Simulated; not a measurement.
# Band gap of CaS (Oldhamite) from density functionals to GW

What gap does each level of theory give for CaS (Oldhamite), and in what time?

Calculated with an electronic-structure code; density functionals, hybrids and G0W0, plane waves, PAW.

This is a report of a sequence of runs, with most program output left out.

The database entry behind the starting cell differs from later determinations by our own check (0.1 to 0.3 % short, probably kX units), so it need not match the best structure at ambient conditions.

In doubt: masses and optical values from hybrid runs of this build are listed as unsure (step 8), which bears on the screening that GW takes from such a start.

**1. The structure**

Symmetry: Fm-3m, No. 225, cubic system. The conventional cell has a = 5.686 Å, b = 5.686 Å, c = 5.686 Å, α = 90.00°, β = 90.00°, γ = 90.00°. Nearest to Ca lie 6 S at 2.84 Å. Nearest to S lie 6 Ca at 2.84 Å. Farther neighbours and most contacts between anions are not listed.

The cell and positions come from the Crystallography Open Database and are kept as given unless a step says otherwise.

The logs state that the PAW files were generated under PBE.

**2. LDA on the 8×8×8 mesh**

This step: DFT, LDA, plane waves, PAW; PAW set soft_1.

input.yaml reads:

```yaml
crystal:
  lattice:
    - [0.0, 2.843, 2.843]
    - [2.843, 0.0, 2.843]
    - [2.843, 2.843, 0.0]
  atoms:
    - { symbol: Ca, position: [0.0, 0.0, 0.0] }
    - { symbol: S, position: [0.5, 0.5, 0.5] }
kpoints:
  mp_grid: { grid: [8, 8, 8] }
  band_path:
    path:
      - [0.0, 0.0, 0.0]
      - [0.5, 0.0, 0.5]
      - [0.625, 0.25, 0.625]
      - [0.375, 0.375, 0.75]
      - [0.5, 0.5, 0.5]
      - [0.5, 0.25, 0.75]
    npoints: 1
hamiltonian:
  xc: lda
  pseudopotentials: { kind: paw, paw: { folder: soft_1 }, xc_functional: pbe }
scf:
  occupations: { method: fixed }
  n_extra_bands: 4
output:
  eigenvalues: true
```

On the command line:

```console
dft run input.yaml --threads 24 --pin off --max-ram 82944MiB --backend cuda --events-out ev --progress --plain --runs-dir out --devices 1 --max-vram 78GiB
```

Elapsed: 1.4 s, on 1 × NVIDIA GB200 (shared by 2 runs) with 24 threads of Arm Neoverse V2, shared host; peak memory 0.9 GiB; 1.6 s of CPU time.

Numbers from this step:

```yaml
gap: 2.139 eV
valence_top_at: Γ
conduction_bottom_at: X
least_direct_gap: 2.964 eV
```

Over mesh and listed points the gap is 2.139 eV, from k = Γ to k = (0.500, 0.000, 0.500). The least direct gap found is 2.964 eV, at k = (0.500, 0.000, 0.500).

**3. PBE on the 8×8×8 mesh**

Levels along a band path and on the mesh show where this functional puts the band edges.

This step: DFT, PBE, plane waves, PAW; PAW set soft_1.

input.yaml, the sections that differ from step 2:

```yaml
kpoints:
  mp_grid: { grid: [8, 8, 8] }
  band_path:
    path:
      - [[0.0, 0.0, 0.0], [0.5, 0.0, 0.5], [0.625, 0.25, 0.625]]
      - [[0.375, 0.375, 0.75], [0.0, 0.0, 0.0], [0.5, 0.5, 0.5], [0.5, 0.25, 0.75], [0.5, 0.0, 0.5]]
    npoints: 10
hamiltonian:
  xc: pbe
  pseudopotentials: { kind: paw, paw: { folder: soft_1 } }
scf:
  occupations: { method: fermi_dirac, width: 0.02 }
  n_extra_bands: 4
# crystal, output: as in step 2
```

Wall time 1.8 s (1 × NVIDIA GB200 (shared by 2 runs) with 24 threads); peak memory 0.98 GiB.

This step gave:

| Quantity | Value |
| --- | --- |
| filled bands | 8 |
| gap | 2.350 eV |
| valence top at | Γ |
| conduction bottom at | X |
| least direct gap | 3.160 eV |

Over mesh and path the gap is 2.350 eV, from k = Γ to k = (0.500, 0.000, 0.500). The least direct gap found is 3.160 eV, at k = (0.500, 0.000, 0.500). PBE against LDA: 2.350 − 2.139 = +0.211 eV, with the same mesh, files and cutoff, and both edges at the same k points.

**4. HSE06 on the 4×4×4 mesh**

HSE06 mixes in a quarter of exact exchange at short range.

This step: DFT, HSE06, plane waves, PAW; PAW set soft_1.

input.yaml, the sections that differ from step 3:

```yaml
kpoints:
  mp_grid: { grid: [4, 4, 4] }
  band_path:
    path:
      - [0.0, 0.0, 0.0]
      - [0.5, 0.0, 0.5]
      - [0.625, 0.25, 0.625]
      - [0.375, 0.375, 0.75]
      - [0.5, 0.5, 0.5]
      - [0.5, 0.25, 0.75]
    npoints: 1
hamiltonian:
  xc: hse06
  pseudopotentials: { kind: paw, paw: { folder: soft_1 } }
scf:
  occupations: { method: fixed }
  n_extra_bands: 4
# crystal, output: as in step 3
```

Wall time 3.1 s (1 × NVIDIA GB200 (shared by 2 runs) with 24 threads); peak memory 1.1 GiB.

Numbers from this step:

| Item | Value |
| --- | --- |
| gap | 3.398 eV |
| valence top at | Γ |
| conduction bottom at | X |
| least direct gap | 4.308 eV |
| exact-exchange fraction | 0.25 |

Over mesh and listed points the gap is 3.398 eV, from k = Γ to k = (0.500, 0.000, 0.500). The least direct gap found is 4.308 eV, at k = (0.500, 0.000, 0.500). HSE06 against PBE: 3.398 − 2.350 = +1.048 eV. The runs also differ in mesh (8×8×8 and 4×4×4), so how much of this comes from the functional alone is not known.

**5. PBE0 on the 4×4×4 mesh**

PBE0 mixes in a quarter of exact exchange at all distances.

This step: DFT, PBE0, plane waves, PAW; PAW set soft_1.

input.yaml: that of step 4 with these lines changed.

```diff
@@ -20,3 +20,3 @@
 hamiltonian:
-  xc: hse06
+  xc: pbe0
   pseudopotentials: { kind: paw, paw: { folder: soft_1 } }
```

It took 2.9 s on 1 × NVIDIA GB200 (shared by 2 runs) with 24 threads; peak memory 1 GiB; 6.6 s of CPU time.

This step gave:

```yaml
gap: 4.107 eV
valence_top_at: Γ
conduction_bottom_at: X
least_direct_gap: 5.034 eV
exact_exchange_fraction: 0.25
```

Over mesh and listed points the gap is 4.107 eV, from k = Γ to k = (0.500, 0.000, 0.500). The least direct gap found is 5.034 eV, at k = (0.500, 0.000, 0.500). PBE0 against HSE06: 4.107 − 3.398 = +0.709 eV, with the same mesh, files and cutoff, and both edges at the same k points.

**6. DDH-PBE0 on the 4×4×4 mesh**

The input asks for a share of exact exchange of one over the crystal's ε∞, which the program works out first.

This step: DFT, dielectric-dependent PBE0 (fraction 1/eps_inf of PBE), plane waves, PAW; PAW set soft_1.

input.yaml: that of step 5 with these lines changed.

```diff
@@ -8,2 +8,3 @@
     - { symbol: S, position: [0.5, 0.5, 0.5] }
+  host: atoms
 kpoints:
@@ -20,3 +21,6 @@
 hamiltonian:
-  xc: pbe0
+  xc:
+    exchange: pbe
+    correlation: pbe
+    exx: { coeff: inverse_dielectric }
   pseudopotentials: { kind: paw, paw: { folder: soft_1 } }
```

Wall time 4.6 s (1 × NVIDIA GB200 (shared by 2 runs) with 24 threads); peak memory 1.2 GiB.

Numbers from this step:

- gap: 3.745 eV
- valence top at: Γ
- conduction bottom at: X
- least direct gap: 4.649 eV
- exact-exchange fraction: 0.1994

Over mesh and listed points the gap is 3.745 eV, from k = Γ to k = (0.500, 0.000, 0.500). The least direct gap found is 4.649 eV, at k = (0.500, 0.000, 0.500). DDH-PBE0 against PBE0: 3.745 − 4.107 = −0.362 eV, with the same mesh, files and cutoff, and both edges at the same k points.

**7. G0W0@PBE, 6×6×6 mesh, 295 empty bands, screening to 200 eV, PAW set soft_1 files**

G0W0 replaces the xc potential by a self-energy built once from the orbitals of the start. Levels are corrected in the window of bands that the input names, at points of the mesh.

This step: G0W0 on PBE, plane waves, PAW; PAW set soft_1.

input.yaml reads:

```yaml
crystal:
  lattice:
    - [0.0, 2.843, 2.843]
    - [2.843, 0.0, 2.843]
    - [2.843, 2.843, 0.0]
  atoms:
    - { symbol: Ca, position: [0.0, 0.0, 0.0] }
    - { symbol: S, position: [0.5, 0.5, 0.5] }
kpoints:
  mp_grid: { grid: [6, 6, 6] }
hamiltonian:
  xc: pbe
  pseudopotentials: { kind: paw, paw: { folder: soft_1 } }
scf:
  occupations: { method: fixed }
gw:
  n_empty_bands: 295
  ecut_chi: 200.0
  qp_bands: [v2, c2]
  qp_kpoints: band_edges
  screening: { model: contour_deformation }
```

It took 5.8 s on 1 × NVIDIA GB200 (shared by 2 runs) with 24 threads; peak memory 1.3 GiB.

Numbers from this step:

* bands summed: 303
* RPA ε∞ on this mesh (eigenvalues): 4.703, 4.703, 4.703
* plane waves in the screening matrix: 283
* G0W0 gap over the corrected points: 4.186 eV
* k of the valence top: 0, 0, 0
* k of the conduction bottom: 0, -0.5, -0.5
* starting gap on the mesh: 2.350 eV
* Z at the valence top: 0.7652
* Z at the conduction bottom: 0.8048
* least direct G0W0 gap over the corrected points: 5.068 eV

Over 11 of 16 irreducible mesh points the G0W0 gap is 4.186 eV, from k = Γ to k = (0.000, -0.500, -0.500). The PBE gap of this run on the mesh is 2.350 eV. The two states that bound the G0W0 gap lie that far apart at the start, so the correction of the gap is 4.186 − 2.350 = +1.836 eV.

**8. G0W0@HSE06, 6×6×6 mesh, 137 empty bands, screening to 120 eV, PAW set soft_1 files**

This step: G0W0 on HSE06, plane waves, PAW; PAW set soft_1.

input.yaml: that of step 7 with these lines changed.

```diff
@@ -11,3 +11,3 @@
 hamiltonian:
-  xc: pbe
+  xc: hse06
   pseudopotentials: { kind: paw, paw: { folder: soft_1 } }
@@ -16,4 +16,4 @@
 gw:
-  n_empty_bands: 295
-  ecut_chi: 200.0
+  n_empty_bands: 137
+  ecut_chi: 120
   qp_bands: [v2, c2]
```

Run time: 8.3 s. Hardware: 1 × NVIDIA GB200 (shared by 2 runs) with 24 threads; peak memory 1.3 GiB; 33 s of CPU time.

Numbers from this step:

| Quantity | Value |
| --- | --- |
| bands summed | 145 |
| RPA ε∞ on this mesh (eigenvalues) | 3.835, 3.835, 3.835 |
| plane waves in the screening matrix | 137 |
| G0W0 gap over the corrected points | 4.497 eV |
| k of the valence top | 0, 0, 0 |
| k of the conduction bottom | 0, -0.5, -0.5 |
| starting gap on the mesh | 3.398 eV |
| Z at the valence top | 0.7977 |
| Z at the conduction bottom | 0.8337 |
| least direct G0W0 gap over the corrected points | 5.449 eV |

Over 9 of 16 irreducible mesh points the G0W0 gap is 4.497 eV, from k = Γ to k = (0.000, -0.500, -0.500). The HSE06 gap of this run on the mesh is 3.398 eV. The two states that bound the G0W0 gap lie that far apart at the start, so the correction of the gap is 4.497 − 3.398 = +1.099 eV. G0W0@HSE06 against G0W0@PBE with 145 bands (a further run, in the table below): 4.497 − 4.077 = +0.420 eV, with the same mesh, files and cutoffs, and both edges at the same k points.

**9. G0W0@LDA, 6×6×6 mesh, 137 empty bands, screening to 120 eV, PAW set soft_1 files**

This step: G0W0 on LDA, plane waves, PAW; PAW set soft_1.

input.yaml: that of step 8 with these lines changed.

```diff
@@ -11,4 +11,4 @@
 hamiltonian:
-  xc: hse06
-  pseudopotentials: { kind: paw, paw: { folder: soft_1 } }
+  xc: lda
+  pseudopotentials: { kind: paw, paw: { folder: soft_1 }, xc_functional: pbe }
 scf:
```

It took 3.5 s on 1 × NVIDIA GB200 (shared by 2 runs) with 24 threads; peak memory 1.1 GiB; 12 s of CPU time.

Numbers from this step:

```yaml
bands_summed: 145
rpa_eps_infinity_on_this_mesh_eigenvalues: 5.018, 5.018, 5.018
plane_waves_in_the_screening_matrix: 137
g0w0_gap_over_the_corrected_points: 3.989 eV
k_of_the_valence_top: 0, 0, 0
k_of_the_conduction_bottom: 0, -0.5, -0.5
starting_gap_on_the_mesh: 2.138 eV
z_at_the_valence_top: 0.7627
z_at_the_conduction_bottom: 0.8018
least_direct_g0w0_gap_over_the_corrected_points: 4.888 eV
```

Over 9 of 16 irreducible mesh points the G0W0 gap is 3.989 eV, from k = Γ to k = (0.000, -0.500, -0.500). The LDA gap of this run on the mesh is 2.138 eV. The two states that bound the G0W0 gap lie that far apart at the start, so the correction of the gap is 3.989 − 2.138 = +1.851 eV. G0W0@LDA against G0W0@HSE06 with 145 bands: 3.989 − 4.497 = −0.508 eV, with the same mesh, files and cutoffs, and both edges at the same k points.

**10. All levels together**

Each gap is the least one over the points named; times are wall times on shared hosts, not benchmarks. A G0W0 time includes the run's own self-consistent start. Runs with listed points see these and the mesh alone, so an edge that moves elsewhere is missed. Rows marked * are further runs, not shown as steps, whose inputs differ from the G0W0 step on the same start in the columns given; solver thresholds can differ too. Symmetry makes (0.500, 0.000, 0.500) and (0.000, -0.500, -0.500) one point.

```csv
level,mesh,"files, cutoff","bands summed, screening",points,gap (eV),valence top,conduction bottom,least direct gap (eV),time
LDA,8×8×8,"soft_1 PAW, 420 eV",-,mesh and listed points,2.139,Γ,"(0.500, 0.000, 0.500)",2.964,1.4 s
PBE,8×8×8,"soft_1 PAW, 420 eV",-,mesh and path,2.350,Γ,"(0.500, 0.000, 0.500)",3.160,1.8 s
HSE06,4×4×4,"soft_1 PAW, 420 eV",-,mesh and listed points,3.398,Γ,"(0.500, 0.000, 0.500)",4.308,3.1 s
PBE0,4×4×4,"soft_1 PAW, 420 eV",-,mesh and listed points,4.107,Γ,"(0.500, 0.000, 0.500)",5.034,2.9 s
DDH-PBE0,4×4×4,"soft_1 PAW, 420 eV",-,mesh and listed points,3.745,Γ,"(0.500, 0.000, 0.500)",4.649,4.6 s
G0W0@PBE*,6×6×6,"soft_1 PAW, 420 eV","56, 60 eV",11 of 16 irreducible mesh points,3.882,Γ,"(0.000, -0.500, -0.500)",4.827,3.6 s
G0W0@PBE*,6×6×6,"soft_1 PAW, 420 eV","145, 120 eV",11 of 16 irreducible mesh points,4.077,Γ,"(0.000, -0.500, -0.500)",4.980,4.2 s
G0W0@PBE,6×6×6,"soft_1 PAW, 420 eV","303, 200 eV",11 of 16 irreducible mesh points,4.186,Γ,"(0.000, -0.500, -0.500)",5.068,5.8 s
G0W0@PBE*,4×4×4,"soft_1 PAW, 420 eV","145, 120 eV",6 of 8 irreducible mesh points,4.052,Γ,"(0.000, -0.500, -0.500)",4.953,2 s
G0W0@HSE06,6×6×6,"soft_1 PAW, 420 eV","145, 120 eV",9 of 16 irreducible mesh points,4.497,Γ,"(0.000, -0.500, -0.500)",5.449,8.3 s
G0W0@LDA,6×6×6,"soft_1 PAW, 420 eV","145, 120 eV",9 of 16 irreducible mesh points,3.989,Γ,"(0.000, -0.500, -0.500)",4.888,3.5 s
```

**11. Outcome**

```json
{
 "LDA, over mesh and listed points": "2.139 eV",
 "PBE, over mesh and path": "2.350 eV",
 "HSE06, over mesh and listed points": "3.398 eV",
 "PBE0, over mesh and listed points": "4.107 eV",
 "DDH-PBE0, over mesh and listed points": "3.745 eV",
 "G0W0@PBE (303 bands, 6×6×6), over 11 of 16 irreducible mesh points": "4.186 eV",
 "G0W0@HSE06, over 9 of 16 irreducible mesh points": "4.497 eV",
 "G0W0@LDA, over 9 of 16 irreducible mesh points": "3.989 eV",
 "known limits": "finite bands, screening cutoff and k mesh; no spin-orbit coupling in G0W0"
}
```

In words: The rows run from 2.139 eV (LDA) to 4.497 eV (G0W0@HSE06). They differ in mesh, bands and screening cutoff of G0W0 and the points over which the gap was sought as well as in level, so only pairs that share these are like for like. PBE against LDA: 2.350 − 2.139 = +0.211 eV, with the same mesh, files and cutoff, and both edges at the same k points. PBE0 against HSE06: 4.107 − 3.398 = +0.709 eV, with the same mesh, files and cutoff, and both edges at the same k points. DDH-PBE0 against PBE0: 3.745 − 4.107 = −0.362 eV, with the same mesh, files and cutoff, and both edges at the same k points. G0W0@HSE06 against G0W0@PBE with 145 bands: 4.497 − 4.077 = +0.420 eV, with the same mesh, files and cutoffs, and both edges at the same k points. G0W0@LDA against G0W0@HSE06 with 145 bands: 3.989 − 4.497 = −0.508 eV, with the same mesh, files and cutoffs, and both edges at the same k points. The dielectric-dependent hybrid took 0.199 of exact exchange, against 0.25 in PBE0. G0W0@PBE (303 bands, 6×6×6) moves the gap of its own start on the mesh by 4.186 − 2.350 = +1.836 eV, between the same two levels. Both edges that PBE shows over mesh and path lie at k points where levels were corrected. Levels at other points were not corrected, so a lower G0W0 gap elsewhere in the zone is not ruled out. G0W0@HSE06 moves the gap of its own start on the mesh by 4.497 − 3.398 = +1.099 eV, between the same two levels. Both edges that HSE06 shows over mesh and listed points lie at k points where levels were corrected. Levels at other points were not corrected, so a lower G0W0 gap elsewhere in the zone is not ruled out. G0W0@LDA moves the gap of its own start on the mesh by 3.989 − 2.138 = +1.851 eV, between the same two levels. Both edges that LDA shows over mesh and listed points lie at k points where levels were corrected. Levels at other points were not corrected, so a lower G0W0 gap elsewhere in the zone is not ruled out. For G0W0@PBE: from 56 bands and 60 eV to 303 bands and 200 eV the gap moves by 4.186 − 3.882 = +0.304 eV (rung by rung 3.882, 4.077, 4.186 eV); bands and screening cutoff rise together, so their parts are not told apart. A line in one over the bands through the two highest rungs gives 4.186 + (4.186 − 4.077) × 145 / (303 − 145) = 4.286 eV, and through the pair below 4.077 + (4.077 − 3.882) × 56 / (145 − 56) = 4.200 eV. The two differ by 0.086 eV, not under the 0.030 eV asked, so the law does not hold well over these rungs and the limit is not known. The other G0W0 rows are shown at one basis each (145 bands), so their distance from the limit is not known here. With the 4×4×4 mesh in place of the 6×6×6 mesh and all else as in the G0W0@PBE row with 145 bands, the gap differs by 4.052 − 4.077 = −0.025 eV, and that of the start by 2.342 − 2.350 = −0.008 eV. The G0W0 runs are scalar-relativistic. G0W0@PBE runs of this series with other atomic data on the same mesh, not shown as steps, give 4.019 eV (hard PAW, 520 eV, 145 bands, screening to 120 eV; the table's row with the same empty bands and screening cutoff has 4.077 eV); where bands and cutoffs differ too, the part of the files is not isolated.

[Paths, hosts, dates, memory and timing lines, banners, echoed tables and standing remarks are left out of the program output.]

[Logs are printed without paths, hosts, clocks, repeated set-up lines and the standing remarks that a program may print on its own settings, such as how far it seeks lower states.]

[Runs of the session that timed out or met a known fault of the program may be left out.]

[Cells called generated may have been cut or substituted from an entry of the Crystallography Open Database or the Materials Project.]

[Hosts, paths, dates, database ids (printed as entryN), source tags and the programs' standing remarks are cut or masked in the printed files.]

[Where an RPA ε∞ is given, it is that of the G0W0 mesh and is not shown converged in it. Names of k-points follow the symmetry that the program found, which can be lower than the space group named. Band edges on a path are those of the sampled points; other points can move an edge, and change direct to indirect where valleys lie close.]

[Hybrid gaps are those of their k-mesh and are not shown converged in it.]
